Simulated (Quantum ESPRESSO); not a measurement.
# How biaxial strain moves the moments of MnPt3

Aim: follow moments and order energies of MnPt3 with biaxial strain.

Method: PBE; plane waves with GBRV 1.5 PBE potentials, no spin-orbit coupling, in Quantum ESPRESSO 7.5.

## 1. Starting point

It takes space group Pm-3m (No. 221, cubic). Conventional cell: a = 3.900 Å, b = 3.900 Å, c = 3.900 Å, α = 90.00°, β = 90.00°, γ = 90.00°. Nearest to Mn lie 12 Pt at 2.76 Å. Nearest to Pt lie 4 Mn at 2.76 Å and 8 Pt at 2.76 Å. Farther neighbours are not listed.

The cell comes from the Crystallography Open Database.

## 2. Biaxial 0.96, ferro +

Lengths in the Cartesian xy plane scale by the factor; z is kept. Atoms keep their fractional places. Seeded atoms are those given a starting moment.

Contents of pw.in:

```
&CONTROL
  calculation = 'scf'
  prefix = 'pwscf'
  outdir = './tmp'
  pseudo_dir = './pseudo'
  disk_io = 'nowf'
  tprnfor = .true.
  tstress = .true.
/
&SYSTEM
  ibrav = 0
  celldm(1) = 8
  nat = 4
  ntyp = 2
  ecutwfc = 40
  ecutrho = 280
  nbnd = 43
  occupations = 'smearing'
  smearing = 'fd'
  degauss = 0.00367493
  nspin = 2
  starting_magnetization(1) = 0.2333
  starting_magnetization(2) = 0
/
&ELECTRONS
  conv_thr = 8d-09
  electron_maxstep = 150
  mixing_beta = 0.3
/
ATOMIC_SPECIES
Mn     54.9380 mn_pbe_v1.5.uspp.F.UPF
Pt    195.0840 pt_pbe_v1.4.uspp.F.UPF
CELL_PARAMETERS alat
   0.8843918263249    0.0000000000000    0.0000000000000
   0.0000000000000    0.8843918263249    0.0000000000000
   0.0000000000000    0.0000000000000    0.9212414857551
ATOMIC_POSITIONS crystal
Mn      0.0000000000    0.0000000000    0.0000000000
Pt      0.0000000000    0.5000000000    0.5000000000
Pt      0.5000000000    0.0000000000    0.5000000000
Pt      0.5000000000    0.5000000000    0.0000000000
K_POINTS automatic
8 8 8 0 0 0
```

Command:

```sh
OMP_NUM_THREADS=1 mpirun -n 2 pw.x -nk 2 -in pw.in > pw.out
```

What it wrote:

```text
Program PWSCF v.7.5 starts

     Message from routine setup:
     using ibrav=0 with symmetry is DISCOURAGED, use correct ibrav instead

     K-points division:     npool     =       2
     Subspace diagonalization in iterative solution of the eigenvalue problem:

     bravais-lattice index     =            0
     lattice parameter (alat)  =       8.0000  a.u.
     unit-cell volume          =     368.9206 (a.u.)^3
     number of atoms/cell      =            4
     number of atomic types    =            2
     number of electrons       =        63.00
     number of Kohn-Sham states=           43
     kinetic-energy cutoff     =      40.0000  Ry
     charge density cutoff     =     280.0000  Ry
     scf convergence threshold =      8.0E-09
     mixing beta               =       0.3000
     number of iterations used =            8  plain     mixing
     Exchange-correlation=  SLA  PW   PBX  PBC
                           (   1   4   3   4   0   0   0)

     celldm(1)=   8.000000  celldm(2)=   0.000000  celldm(3)=   0.000000
     celldm(4)=   0.000000  celldm(5)=   0.000000  celldm(6)=   0.000000

     crystal axes: (cart. coord. in units of alat)
               a(1) = (   0.884392   0.000000   0.000000 )
               a(2) = (   0.000000   0.884392   0.000000 )
               a(3) = (   0.000000   0.000000   0.921241 )

     reciprocal axes: (cart. coord. in units 2 pi/alat)
               b(1) = (  1.130721  0.000000  0.000000 )
               b(2) = (  0.000000  1.130721  0.000000 )
               b(3) = (  0.000000  0.000000  1.085492 )

     PseudoPot. # 1 for Mn read from file:
     mn_pbe_v1.5.uspp.F.UPF
     Pseudo is Ultrasoft + core correction, Zval = 15.0

     PseudoPot. # 2 for Pt read from file:
     pt_pbe_v1.4.uspp.F.UPF
     Pseudo is Ultrasoft + core correction, Zval = 16.0

     atomic species   valence    mass     pseudopotential
     Mn               15.00    54.93800     Mn( 1.00)
     Pt               16.00   195.08400     Pt( 1.00)

     Starting magnetic structure
     atomic species   magnetization
     Mn              0.233
     Pt              0.000

     16 Sym. Ops., with inversion, found

   Cartesian axes

     site n.     atom                  positions (alat units)
         1        Mn     tau(   1) = (   0.0000000   0.0000000   0.0000000  )
         2        Pt     tau(   2) = (   0.0000000   0.4421959   0.4606207  )
         3        Pt     tau(   3) = (   0.4421959   0.0000000   0.4606207  )
         4        Pt     tau(   4) = (   0.4421959   0.4421959   0.0000000  )

     number of k points=    75  Fermi-Dirac smearing, width (Ry)=  0.0037
                       cart. coord. in units 2pi/alat
        k(    1) = (   0.0000000   0.0000000   0.0000000), wk =   0.0019531
        k(    2) = (   0.0000000   0.0000000   0.1356865), wk =   0.0039062
        k(    3) = (   0.0000000   0.0000000   0.2713729), wk =   0.0039062
        k(    4) = (   0.0000000   0.0000000   0.4070594), wk =   0.0039062
        k(    5) = (   0.0000000   0.0000000  -0.5427459), wk =   0.0019531
        [... 70 further k-points ...]

     Dense  grid:    29203 G-vectors     FFT dimensions: (  40,  40,  40)

     Smooth grid:    12565 G-vectors     FFT dimensions: (  30,  30,  30)

     Check: negative core charge=   -0.000018
     Generating pointlists ...
     new r_m :   0.2580 (alat units)  2.0637 (a.u.) for type    1
     new r_m :   0.2580 (alat units)  2.0637 (a.u.) for type    2

     Initial potential from superposition of free atoms

     starting charge      60.9999, renormalised to      63.0000

     negative rho (up, down):  2.775E-01 2.778E-01
     Starting wfcs are   49 randomized atomic wfcs

     Self-consistent Calculation

     iteration #  1     ecut=    40.00 Ry     beta= 0.30
     Davidson diagonalization with overlap
     ethr =  1.00E-02,  avg # of iterations =  3.3

     negative rho (up, down):  2.647E-01 2.634E-01

     total energy              =    -842.72204353 Ry
     estimated scf accuracy    <       4.18389419 Ry

     total magnetization       =     3.07 Bohr mag/cell
     absolute magnetization    =     3.13 Bohr mag/cell

     iteration #  2     ecut=    40.00 Ry     beta= 0.30
     Davidson diagonalization with overlap
     ethr =  6.64E-03,  avg # of iterations =  1.8

     negative rho (up, down):  2.644E-01 2.629E-01

     total energy              =    -842.50271787 Ry
     estimated scf accuracy    <       7.80454835 Ry

     total magnetization       =     1.98 Bohr mag/cell
     absolute magnetization    =     2.02 Bohr mag/cell

     [... further iterations left out ...]

     iteration # 14     ecut=    40.00 Ry     beta= 0.30
     Davidson diagonalization with overlap
     ethr =  8.21E-10,  avg # of iterations =  1.1

     negative rho (up, down):  2.576E-01 2.517E-01

     total energy              =    -843.36278127 Ry
     estimated scf accuracy    <       0.00000002 Ry

     total magnetization       =     4.18 Bohr mag/cell
     absolute magnetization    =     4.39 Bohr mag/cell

     iteration # 15     ecut=    40.00 Ry     beta= 0.30
     Davidson diagonalization with overlap
     ethr =  3.66E-11,  avg # of iterations =  2.3

     negative rho (up, down):  2.576E-01 2.517E-01

     Magnetic moment per site  (integrated on atomic sphere of radius R)
     atom   1 (R=0.258)  charge= 13.5905  magn=  3.6073
     atom   2 (R=0.258)  charge= 13.7645  magn=  0.1697
     atom   3 (R=0.258)  charge= 13.7645  magn=  0.1697
     atom   4 (R=0.258)  charge= 13.7523  magn=  0.1949

     End of self-consistent calculation

     Number of k-points >= 100: set verbosity='high' to print the bands.

     the Fermi energy is    23.1188 ev

!    total energy              =    -843.36278128 Ry
     estimated scf accuracy    <          6.2E-09 Ry
     smearing contrib. (-TS)   =      -0.00148464 Ry
     internal energy E=F+TS    =    -843.36129663 Ry

     The total energy is F=E-TS. E is the sum of the following terms:
     one-electron contribution =    -132.96893085 Ry
     hartree contribution      =     121.97132002 Ry
     xc contribution           =    -197.83639377 Ry
     ewald contribution        =    -634.52729203 Ry

     total magnetization       =     4.18 Bohr mag/cell
     absolute magnetization    =     4.39 Bohr mag/cell

     convergence has been achieved in  15 iterations

     negative rho (up, down):  2.576E-01 2.517E-01

     Forces acting on atoms (cartesian axes, Ry/au):

     atom    1 type  1   force =     0.00000000    0.00000000    0.00000000
     atom    2 type  2   force =     0.00000000    0.00000000    0.00000000
     atom    3 type  2   force =     0.00000000    0.00000000    0.00000000
     atom    4 type  2   force =     0.00000000    0.00000000    0.00000000

     Total force =     0.000000     Total SCF correction =     0.000000

     Computing stress (Cartesian axis) and pressure

     negative rho (up, down):  2.576E-01 2.517E-01
          total   stress  (Ry/bohr**3)                   (kbar)     P=      280.09
   0.00210262   0.00000000   0.00000000          309.31        0.00        0.00
   0.00000000   0.00210262   0.00000000            0.00      309.31        0.00
   0.00000000   0.00000000   0.00150686            0.00        0.00      221.67

=------------------------------------------------------------------------------=
   JOB DONE.
=------------------------------------------------------------------------------=
```

Elapsed: 55 s, on 2 MPI ranks of Intel Xeon 6975P-C (Granite Rapids), shared host; peak memory 0.39 GiB.

Spin moment in the atom's sphere by atom:

| atom | spin moment in the atom's sphere (μB) |
| --- | --- |
| Mn1 | 3.61 |
| Pt2 | 0.17 |
| Pt3 | 0.17 |
| Pt4 | 0.19 |

Numbers from this step:

```
smearing term TS       : 0.02020 eV
pressure               : 28.01 GPa
magnetization          : 4.177 μB
absolute magnetization : 4.388 μB
final state            : ferromagnetic
```

## 3. Biaxial 0.96, antiferro q=(0,1/2,1/2) +-

The wavevector q is in fractions of the reciprocal vectors of the crystal's primitive cell, as the cells of these inputs are built from it; moments change sign between cells as cos(2π q·R).

Contents of pw.in:

```
&CONTROL
  calculation = 'scf'
  prefix = 'pwscf'
  outdir = './tmp'
  pseudo_dir = './pseudo'
  disk_io = 'nowf'
  tprnfor = .true.
  tstress = .true.
/
&SYSTEM
  ibrav = 0
  celldm(1) = 8
  nat = 8
  ntyp = 3
  ecutwfc = 40
  ecutrho = 280
  nbnd = 78
  occupations = 'smearing'
  smearing = 'fd'
  degauss = 0.00367493
  nspin = 2
  starting_magnetization(1) = 0.2333
  starting_magnetization(2) = -0.2333
  starting_magnetization(3) = 0
/
&ELECTRONS
  conv_thr = 1.6d-08
  electron_maxstep = 150
  mixing_beta = 0.3
/
ATOMIC_SPECIES
Mn1    54.9380 mn_pbe_v1.5.uspp.F.UPF
Mn2    54.9380 mn_pbe_v1.5.uspp.F.UPF
Pt    195.0840 pt_pbe_v1.4.uspp.F.UPF
CELL_PARAMETERS alat
   0.8843918263249    0.0000000000000    0.0000000000000
   0.0000000000000    1.7687836526497    0.0000000000000
   0.0000000000000    0.8843918263249    0.9212414857551
ATOMIC_POSITIONS crystal
Mn1     0.0000000000    0.0000000000    0.0000000000
Mn2     0.0000000000    0.5000000000    0.0000000000
Pt      0.0000000000    0.0000000000    0.5000000000
Pt      0.0000000000    0.5000000000    0.5000000000
Pt      0.5000000000    0.7500000000    0.5000000000
Pt      0.5000000000    0.2500000000    0.5000000000
Pt      0.5000000000    0.2500000000    0.0000000000
Pt      0.5000000000    0.7500000000    0.0000000000
K_POINTS automatic
8 4 8 0 0 0
```

What it wrote:

```text
     [... lines left out ...]
Program PWSCF v.7.5 starts
     [... lines left out ...]
     number of atoms/cell      =            8
     [... lines left out ...]
     number of electrons       =       126.00
     number of Kohn-Sham states=           78
     kinetic-energy cutoff     =      40.0000  Ry
     charge density cutoff     =     280.0000  Ry
     scf convergence threshold =      1.6E-08
     [... lines left out ...]
      8 Sym. Ops., with inversion, found
     [... lines left out ...]
     number of k points=    65  Fermi-Dirac smearing, width (Ry)=  0.0037
     [... lines left out ...]
     iteration # 15     ecut=    40.00 Ry     beta= 0.30
     [... lines left out ...]
     Magnetic moment per site  (integrated on atomic sphere of radius R)
     atom   1 (R=0.258)  charge= 13.5926  magn=  3.5303
     atom   2 (R=0.258)  charge= 13.5926  magn= -3.5303
     atom   3 (R=0.258)  charge= 13.7628  magn= -0.0000
     atom   4 (R=0.258)  charge= 13.7626  magn= -0.0000
     atom   5 (R=0.258)  charge= 13.7659  magn= -0.0000
     atom   6 (R=0.258)  charge= 13.7659  magn= -0.0000
     atom   7 (R=0.258)  charge= 13.7543  magn= -0.0000
     atom   8 (R=0.258)  charge= 13.7543  magn= -0.0000
     [... lines left out ...]
     the Fermi energy is    23.1831 ev
!    total energy              =   -1686.72291660 Ry
     estimated scf accuracy    <       0.00000001 Ry
     smearing contrib. (-TS)   =      -0.00344588 Ry
     [... lines left out ...]
     total magnetization       =    -0.00 Bohr mag/cell
     absolute magnetization    =     7.78 Bohr mag/cell
     convergence has been achieved in  15 iterations
     [... lines left out ...]
     Total force =     0.000015     Total SCF correction =     0.000328
     [... lines left out ...]
          total   stress  (Ry/bohr**3)                   (kbar)     P=      273.00
     [... lines left out ...]
```

Run time: 4.4 min. Hardware: 2 MPI ranks; peak memory 0.86 GiB.

Spin moment in the atom's sphere by atom:

| atom | spin moment in the atom's sphere (μB) |
| --- | --- |
| Mn1 | 3.53 |
| Mn2 | -3.53 |
| Pt3 | 0.00 |
| Pt4 | 0.00 |
| Pt5 | 0.00 |
| Pt6 | 0.00 |
| Pt7 | 0.00 |
| Pt8 | 0.00 |

This step gave:

* smearing term TS: 0.04688 eV
* pressure: 27.30 GPa
* magnetization: 0 μB
* absolute magnetization: 7.775 μB
* final state: antiferromagnetic

## 4. Biaxial 0.96, no spin polarisation

Contents of pw.in:

```
&CONTROL
  calculation = 'scf'
  prefix = 'pwscf'
  outdir = './tmp'
  pseudo_dir = './pseudo'
  disk_io = 'nowf'
  tprnfor = .true.
  tstress = .true.
/
&SYSTEM
  ibrav = 0
  celldm(1) = 8
  nat = 4
  ntyp = 2
  ecutwfc = 40
  ecutrho = 280
  nbnd = 41
  occupations = 'smearing'
  smearing = 'fd'
  degauss = 0.00367493
/
&ELECTRONS
  conv_thr = 8d-09
  electron_maxstep = 150
  mixing_beta = 0.3
/
ATOMIC_SPECIES
Mn     54.9380 mn_pbe_v1.5.uspp.F.UPF
Pt    195.0840 pt_pbe_v1.4.uspp.F.UPF
CELL_PARAMETERS alat
   0.8843918263249    0.0000000000000    0.0000000000000
   0.0000000000000    0.8843918263249    0.0000000000000
   0.0000000000000    0.0000000000000    0.9212414857551
ATOMIC_POSITIONS crystal
Mn      0.0000000000    0.0000000000    0.0000000000
Pt      0.0000000000    0.5000000000    0.5000000000
Pt      0.5000000000    0.0000000000    0.5000000000
Pt      0.5000000000    0.5000000000    0.0000000000
K_POINTS automatic
8 8 8 0 0 0
```

What it wrote:

```text
     [... lines left out ...]
Program PWSCF v.7.5 starts
     [... lines left out ...]
     number of atoms/cell      =            4
     [... lines left out ...]
     number of electrons       =        63.00
     number of Kohn-Sham states=           41
     kinetic-energy cutoff     =      40.0000  Ry
     charge density cutoff     =     280.0000  Ry
     scf convergence threshold =      8.0E-09
     [... lines left out ...]
     16 Sym. Ops., with inversion, found
     [... lines left out ...]
     number of k points=    75  Fermi-Dirac smearing, width (Ry)=  0.0037
     [... lines left out ...]
     iteration # 14     ecut=    40.00 Ry     beta= 0.30
     [... lines left out ...]
     the Fermi energy is    23.2065 ev
!    total energy              =    -843.27422016 Ry
     estimated scf accuracy    <          1.1E-09 Ry
     smearing contrib. (-TS)   =      -0.00462056 Ry
     [... lines left out ...]
     convergence has been achieved in  14 iterations
     [... lines left out ...]
     Total force =     0.000000     Total SCF correction =     0.000000
     [... lines left out ...]
          total   stress  (Ry/bohr**3)                   (kbar)     P=      163.10
     [... lines left out ...]
```

Run time: 26 s. Hardware: 2 MPI ranks; peak memory 0.25 GiB; 52 s of CPU time.

Numbers from this step:

| Item | Value |
| --- | --- |
| smearing term TS | 0.06287 eV |
| pressure | 16.31 GPa |
| final state | non-magnetic (no spin polarisation) |

## 5. Biaxial 1.04, ferro +

Changes to pw.in since step 4:

```diff
@@ -16,3 +16,3 @@
   ecutrho = 280
-  nbnd = 41
+  nbnd = 43
   occupations = 'smearing'
@@ -20,2 +20,5 @@
   degauss = 0.00367493
+  nspin = 2
+  starting_magnetization(1) = 0.2333
+  starting_magnetization(2) = 0
 /
@@ -30,4 +33,4 @@
 CELL_PARAMETERS alat
-   0.8843918263249    0.0000000000000    0.0000000000000
-   0.0000000000000    0.8843918263249    0.0000000000000
+   0.9580911451853    0.0000000000000    0.0000000000000
+   0.0000000000000    0.9580911451853    0.0000000000000
    0.0000000000000    0.0000000000000    0.9212414857551
```

What it wrote:

```text
     [... lines left out ...]
Program PWSCF v.7.5 starts
     [... lines left out ...]
     number of atoms/cell      =            4
     [... lines left out ...]
     number of electrons       =        63.00
     number of Kohn-Sham states=           43
     kinetic-energy cutoff     =      40.0000  Ry
     charge density cutoff     =     280.0000  Ry
     scf convergence threshold =      8.0E-09
     [... lines left out ...]
     16 Sym. Ops., with inversion, found
     [... lines left out ...]
     number of k points=    75  Fermi-Dirac smearing, width (Ry)=  0.0037
     [... lines left out ...]
     iteration # 15     ecut=    40.00 Ry     beta= 0.30
     [... lines left out ...]
     Magnetic moment per site  (integrated on atomic sphere of radius R)
     atom   1 (R=0.274)  charge= 13.6560  magn=  3.9202
     atom   2 (R=0.274)  charge= 14.1171  magn=  0.1480
     atom   3 (R=0.274)  charge= 14.1171  magn=  0.1480
     atom   4 (R=0.274)  charge= 14.1214  magn=  0.1155
     [... lines left out ...]
     the Fermi energy is    18.7146 ev
!    total energy              =    -843.38809284 Ry
     estimated scf accuracy    <          5.9E-09 Ry
     smearing contrib. (-TS)   =      -0.00202897 Ry
     [... lines left out ...]
     total magnetization       =     4.33 Bohr mag/cell
     absolute magnetization    =     4.61 Bohr mag/cell
     convergence has been achieved in  15 iterations
     [... lines left out ...]
     Total force =     0.000000     Total SCF correction =     0.000000
     [... lines left out ...]
          total   stress  (Ry/bohr**3)                   (kbar)     P=     -115.18
     [... lines left out ...]
```

The job ended after 64 s (2 MPI ranks; peak memory 0.42 GiB).

Numbers from this step:

```yaml
smearing_term_ts: 0.02761 eV
pressure: -11.52 GPa
magnetization: 4.33 μB
absolute_magnetization: 4.61 μB
final_state: ferromagnetic
largest_moment: 3.920 μB
```

## 6. Trends

The runs not shown differ from these in the moved quantity alone.

States, by row:

| biaxial | ferro + | antiferro q=(0,1/2,1/2) +- | no spin polarisation |
| --- | --- | --- | --- |
| 0.96 | ferromagnetic | antiferromagnetic | non-magnetic |
| 0.98 | ferromagnetic | antiferromagnetic | non-magnetic |
| 1 | ferromagnetic | antiferromagnetic | non-magnetic |
| 1.02 | ferromagnetic | antiferromagnetic | non-magnetic |
| 1.04 | ferromagnetic | antiferromagnetic | non-magnetic |

Largest site moment against biaxial:

| biaxial (factor) | ferro + (μB) | antiferro q=(0,1/2,1/2) +- (μB) |
| --- | --- | --- |
| 0.9600 | 3.61 | 3.53 |
| 0.9800 | 3.70 | 3.65 |
| 1.0000 | 3.78 | 3.76 |
| 1.0200 | 3.85 | 3.85 |
| 1.0400 | 3.92 | 3.94 |

The energy less that of the parallel start by biaxial; values in meV a seeded atom:

| biaxial (factor) | antiferro q=(0,1/2,1/2) +- | no spin polarisation |
| --- | --- | --- |
| 0.9600 | 18 | 1205 |
| 0.9800 | 25.0 | 1365 |
| 1.0000 | 26.8 | 1519 |
| 1.0200 | 24.2 | 1666 |
| 1.0400 | 19.7 | 1810 |

The energy over the lowest by biaxial; values in meV an atom:

| biaxial (factor) | ferro + | antiferro q=(0,1/2,1/2) +- | no spin polarisation |
| --- | --- | --- | --- |
| 0.9600 | 122 | 126 | 423 |
| 0.9800 | 36.7 | 43.0 | 378 |
| 1.0000 | 0 | 6.70 | 380 |
| 1.0200 | 2.43 | 8.48 | 419 |
| 1.0400 | 35.8 | 40.7 | 488 |

## 7. Results

| Property | Result |
| --- | --- |
| moment, parallel start | 3.61 to 3.92 μB |
| states met from these starts | antiferromagnetic and ferromagnetic |

The moment of the parallel start goes from 3.61 μB at 0.96 to 3.92 μB at 1.04. The net moment of the cell goes from 4.18 to 4.33 μB. The radius of the spheres follows the nearest distance, so part of the change of the site moments is the spheres'. The largest moment of the start antiferro q=(0,1/2,1/2) +- lies between 3.53 and 3.94 μB. The start antiferro q=(0,1/2,1/2) +- lies over the parallel one at every finished point, by 18 to 26.8 meV a seeded atom.

[Logs and program files are shortened in this print: banners, set-up blocks, solver, clock and traceback lines can be left out without a mark of their own.]

[Logs are printed without paths, hosts, clocks, repeated set-up lines and the standing remarks that a program may print on its own settings, such as how far it seeks lower states.]

[Hosts, paths, dates, database ids (printed as entryN), source tags and the programs' standing remarks are cut or masked in the printed files.]

[Where a cell is said to come from a database of computed structures, the database is the Materials Project.]
